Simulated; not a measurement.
# Magnetic state of NiH2O2 from several starts, part 2 of 2

Wanted: the moments of NiH2O2 and the energy of each order that was tried.

Plane-wave spin-polarised DFT; first run at PBE with U = 4.8 eV on Ni d; each input names its own settings.

So far. Step 9 (Start 8: antiferro q=(0,1/2,0) +−): The run ends antiferromagnetic, with moments up to 1.70 μB, 0.154 meV an atom below the first run in free energy. Step 10 (Order 9, typed as antiferro q=(0,1/2,1/2) +−): The run ends antiferromagnetic, with moments up to 1.70 μB, 0.0587 meV an atom below the first run in free energy.

### Step 11. Start 10: antiferro q=(1/2,1/2,1/2) +−

The same order again, its shells started from the orbital state of the lowest run.

The input, input.yaml:

```yaml
crystal:
  lattice:
    - [5.4601701356, -3.1533517586, 0.0]
    - [5.4601701356, 0.0, 0.0]
    - [2.6831116133, -1.5766758793, 4.6627837201]
  atoms:
    - { symbol: Ni, position: [0.571086, 0.928914, 0.0], spin: 2.0 }
    - { symbol: Ni, position: [0.071086, 0.928914, 0.0], spin: -2.0 }
    - { symbol: H, position: [0.7675935, 0.278966, 0.571461] }
    - { symbol: H, position: [0.2675935, 0.278966, 0.571461] }
    - { symbol: H, position: [0.8390545, 0.614386, 0.428539] }
    - { symbol: H, position: [0.3390545, 0.614386, 0.428539] }
    - { symbol: O, position: [0.679571, 0.262912, 0.779703] }
    - { symbol: O, position: [0.179571, 0.262912, 0.779703] }
    - { symbol: O, position: [0.959274, 0.598243, 0.220297] }
    - { symbol: O, position: [0.459274, 0.598243, 0.220297] }
magnetization:
  spin_polarized: true
kpoints:
  mp_grid: { grid: [11, 11, 11] }
hamiltonian:
  xc: pbe
  hubbard:
    occupation_matrices:
      a0_more:
        matrix:
          - [0.9977, 0.0, 0.0, 0.0, 0.0]
          - [0.0, 0.9978, 0.0, -0.0004, 0.0]
          - [0.0, 0.0, 0.9978, 0.0, 0.0004]
          - [0.0, -0.0004, 0.0, 0.9974, 0.0]
          - [0.0, 0.0, 0.0004, 0.0, 0.9973]
      a0_less:
        matrix:
          - [0.9959, 0.0004, 0.0, 0.0003, 0.0]
          - [0.0004, 0.4594, 0.0, -0.4073, 0.0]
          - [0.0, 0.0, 0.4573, 0.0, 0.4053]
          - [0.0003, -0.4073, 0.0, 0.6885, 0.0]
          - [0.0, 0.0, 0.4053, 0.0, 0.6926]
    sites:
      - { site: 0, l: d, u_eff: 4.8, starting_ns: [{ spin: up, occupation_matrix: a0_more }, { spin: down, occupation_matrix: a0_less }] }
      - { site: 1, l: d, u_eff: 4.8, starting_ns: [{ spin: up, occupation_matrix: a0_less }, { spin: down, occupation_matrix: a0_more }] }
    projectors: ortho-atomic
scf:
  occupations: { method: fermi_dirac, width: 0.1 }
  lower_state_search: "off"
checkpoint:
  write: ground.run
  compress: false
  write_wavefunctions: false
  write_every: 100000
```

Run with:

```console
$ dft run input.yaml --threads 4 --pin off --max-ram 8192MiB --backend cpu --events-out ev --progress --plain --runs-dir out
```

It took 83 s on 4 threads of Arm Neoverse V1, shared host; peak memory 2.2 GiB; 5.5 min of CPU time.

The run ends antiferromagnetic, with moments up to 1.70 μB, 0.0507 meV an atom below the first run in free energy.

It ends on the same state as the earlier run of this order.

### Step 12. Order 11, typed as ferro +

An open shell under U can end in several orbital states, so this order is run again from the occupation matrices of the lowest run so far.

The input, input.yaml:

```yaml
crystal:
  lattice:
    - [2.7300850678, -1.5766758793, 0.0]
    - [2.7300850678, 1.5766758793, 0.0]
    - [-0.0469734545, 0.0, 4.6627837201]
  atoms:
    - { symbol: Ni, position: [0.071086, 0.928914, 0.0], spin: 2.0 }
    - { symbol: H, position: [0.385614, 0.278966, 0.571461] }
    - { symbol: H, position: [0.721034, 0.614386, 0.428539] }
    - { symbol: O, position: [0.401757, 0.262912, 0.779703] }
    - { symbol: O, position: [0.737088, 0.598243, 0.220297] }
magnetization:
  spin_polarized: true
kpoints:
  mp_grid: { grid: [12, 12, 8] }
hamiltonian:
  xc: pbe
  hubbard:
    occupation_matrices:
      a0_more:
        matrix:
          - [0.9977, 0.0, 0.0, 0.0, 0.0]
          - [0.0, 0.9978, 0.0, -0.0004, 0.0]
          - [0.0, 0.0, 0.9978, 0.0, 0.0004]
          - [0.0, -0.0004, 0.0, 0.9974, 0.0]
          - [0.0, 0.0, 0.0004, 0.0, 0.9973]
      a0_less:
        matrix:
          - [0.9959, 0.0004, 0.0, 0.0003, 0.0]
          - [0.0004, 0.4594, 0.0, -0.4073, 0.0]
          - [0.0, 0.0, 0.4573, 0.0, 0.4053]
          - [0.0003, -0.4073, 0.0, 0.6885, 0.0]
          - [0.0, 0.0, 0.4053, 0.0, 0.6926]
    sites:
      - { site: 0, l: d, u_eff: 4.8, starting_ns: [{ spin: up, occupation_matrix: a0_more }, { spin: down, occupation_matrix: a0_less }] }
    projectors: ortho-atomic
scf:
  occupations: { method: fermi_dirac, width: 0.1 }
  lower_state_search: "off"
checkpoint:
  write: ground.run
  compress: false
  write_wavefunctions: false
  write_every: 100000
```

Wall time 21 s (4 threads); peak memory 0.81 GiB; 80 s of CPU time.

The run ends ferromagnetic, with moments up to 1.70 μB.

It ends on the same state as the earlier run of this order.

### Step 13. Energies of the orders

Lowest of the starts tried; no proof of the ground state. Ranking, by row:

```
                 typed order        final state  order kept  energy over the lowest (meV an atom)  energy (meV a magnetic atom)  largest moment (μB)  net moment (μB a cell)  atoms
    antiferro q=(0,0,1/2) +-  antiferromagnetic         yes                                     0                             0                1.703                       0     10
  antiferro q=(1/2,1/2,0) +-  antiferromagnetic         yes                                 0.112                         0.558                1.702                       0     10
    antiferro q=(0,1/2,0) +-  antiferromagnetic         yes                                 0.112                         0.562                1.702                       0     10
  antiferro q=(0,1/2,1/2) +-  antiferromagnetic         yes                                 0.208                          1.04                1.702                       0     10
antiferro q=(1/2,1/2,1/2) +-  antiferromagnetic         yes                                 0.216                          1.08                1.702                       0     10
                     ferro +      ferromagnetic         yes                                 0.267                         1.333                1.704                       2      5
```

### Step 14. Against a Heisenberg model

Couplings from a run on the lowest state (constrained moments), the nearest shells, then any above a tenth of the largest J:

```
 pair  distance (Å)  mean J (meV)  range within the shell (meV)
Ni–Ni          3.15         0.143                             0
Ni–Ni          4.66       0.00503                             0
Ni–Ni          5.46        0.0142                             0
Ni–Ni          5.61      -0.00307                             0
Ni–Ni          5.63      -0.00511                             0
Ni–Ni          5.65      -0.00206                             0
Ni–Ni          6.31        -0.179                             0
Ni–Ni          7.14      -0.00286                             0
Ni–Ni          7.16        -0.102                             0
Ni–Ni          7.22       -0.0961                             0
```

With E = −Σ J e·e over ordered pairs, summed pair by pair out to 11.85 Å, the orders cost (meV a magnetic atom):

```
                 typed order  self-consistent  from the couplings
    antiferro q=(0,0,1/2) +-              0.0                 0.0
  antiferro q=(1/2,1/2,0) +-              0.6                 1.7
    antiferro q=(0,1/2,0) +-              0.6                 1.7
  antiferro q=(0,1/2,1/2) +-              1.0                 2.1
antiferro q=(1/2,1/2,1/2) +-              1.1                 2.1
                     ferro +              1.3                 1.3
```

### Step 15. Results

```json
{
 "lowest state found": "antiferromagnetic (typed antiferro q=(0,0,1/2) +−)",
 "largest site moment in that state": "1.70 μB",
 "net moment a cell in that state": "0 μB",
 "next state": "antiferromagnetic, 0.558 meV a magnetic atom higher"
}
```

What this shows: Of the runs that finished, the antiferromagnetic state from the start «antiferro q=(0,0,1/2) +−» lies lowest, with moments up to 1.70 μB, 0.56 meV a magnetic atom below the next, another antiferromagnetic state. The two lowest states lie so close that the mesh, the functional or spin–orbit coupling could swap them. The moments on Ni change by no more than 1 % between the orders, so they keep their size. A coupling run on the lowest state with moments reads a negative rotation (-1.1 meV a cell at q = (0.00, 0.25, -0.25) of its cell, a point of a coarse mesh), so another order, collinear or not, may lie lower; for orders in the ranking the self-consistent energies outweigh this reading. The couplings rank the orders otherwise than the self-consistent runs; why was not tested.

What this leaves open: The k meshes of the cells are not all equivalent, which blurs small differences. Only 6 distinct collinear end states were compared; further patterns, canted and longer-period orders are not in the ranking. The cell is a computed entry of a database, at its computed volume; whether it is the phase that this substance takes at low temperature was not checked, so the results belong to this structure alone. The program's own search for lower states was off in the run that this rests on.

[Logs and program files are shortened in this print: banners, set-up blocks, solver, clock and traceback lines can be left out without a mark of their own.]

[Logs are printed without paths, hosts, clocks, repeated set-up lines and the standing remarks that a program may print on its own settings, such as how far it seeks lower states.]

[Hosts, paths, dates, database ids (printed as entryN), source tags and the programs' standing remarks are cut or masked in the printed files.]

[Where a cell is said to come from a database of computed structures, the database is the Materials Project.]
